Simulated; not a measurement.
## InAs (F-43m): mode 6 against volume, fitted and tested on a withheld row

The database entry behind the starting cell differs from later determinations by our own check (about 0.4 % short), so it need not match the best structure at ambient conditions.

System: InAs (F-43m), 1 As and 1 In in the cell. From the study “InAs (F-43m): zone-centre modes under pressure”.

Method: DFT PBEsol, scalar-relativistic, plane waves, PAW; PAW set soft_1. Settings shared by all rows: cutoff 420 eV, 12×12×12 k-mesh, Gaussian occupations. These are harmonic frequencies at zero temperature: anharmonic shifts, linewidths and thermal expansion are left out. The PAW files were made for PBE; the program adapts parts of them to the functional of the run, but their partial waves stay those of PBE, an approximation that was not tested in this session. Only the zone centre was solved, so an instability at another wavevector cannot show here. The k mesh is shifted off Γ, so the gap on the mesh misses a band edge that lies there. The shift also lowers the symmetry that the program can use, which splits degenerate modes slightly; labels are left out.

Each mode is tracked from rest by its pattern, and modes that stay within 0.3 cm⁻¹ of each other stand once; shape and atoms are relaxed in each cell where symmetry leaves them free; all runs use 12×12×12 k points and Gaussian smearing of 0.015 eV.

Results; the value marked ? is withheld:

```csv
volume (Å³/atom),mode 6 (cm⁻¹)
25.377,?
25.941,233.64
26.504,227.25
27.068,221.12
27.632,215.24
27.914,212.39
28.196,209.49
28.76,204.13
29.324,198.89
29.888,193.84
```

**Question.** Choose a law, fit it, and give the withheld mode 6 (volume = 25.377 Å³/atom).

**Law.** A mode obeys ln ω = const − γ ln V where its Grüneisen parameter γ is constant; over this range γ drifts, so a cubic in u = ln(V/27.914) is fitted. In symbols, ln ω = c0 + c1 u + c2 u² + c3 u³, with mode 6 in cm⁻¹.

**Fit.** Least squares on 9 rows gives c0 = 5.3583, c1 = -1.3197, c2 = -0.23217 and c3 = -0.022435.

```csv
volume (Å³/atom),ln ω,computed,fit,computed − fit
25.941,5.4538,233.64,233.644,-0.004
26.504,5.4261,227.25,227.257,-0.007
27.068,5.3987,221.12,221.118,0.002
27.632,5.3718,215.24,215.223,0.017
27.914,5.3584,212.39,212.364,0.026
28.196,5.3447,209.49,209.560,-0.070
28.76,5.3188,204.13,204.116,0.014
29.324,5.2928,198.89,198.880,0.010
29.888,5.2670,193.84,193.840,0.000
```

At u = 0 the slope gives γ = −c1 = 1.32, and γ changes by −2 c2 = 0.464 per unit of ln V.

**Prediction.** At volume = 25.377 Å³/atom, the fit gives ln ω = 5.4820, so the law predicts 240.317 cm⁻¹. The computed value is 240.32 cm⁻¹, within one unit of its last digit of the prediction. The row lies beyond the fitted rows, so this is an extrapolation.

Wall times in the study that this comes from, which may hold more runs than are used here (PBEsol, InAs, 2 atoms, k-mesh 12×12×12, cutoff 420 eV), all on 4 threads of Intel Xeon 6975P-C (Granite Rapids), shared host:

| run | runs | wall time |
| --- | --- | --- |
| cell relaxation | 11 | 5.7 to 9.3 s each |
| DFPT phonons | 10 | 20 to 29 s each |

[Logs are printed without paths, hosts, clocks, repeated set-up lines and the standing remarks that a program may print on its own settings, such as how far it seeks lower states.]

[Hosts, paths, dates, database ids (printed as entryN), source tags and the programs' standing remarks are cut or masked in the printed files.]
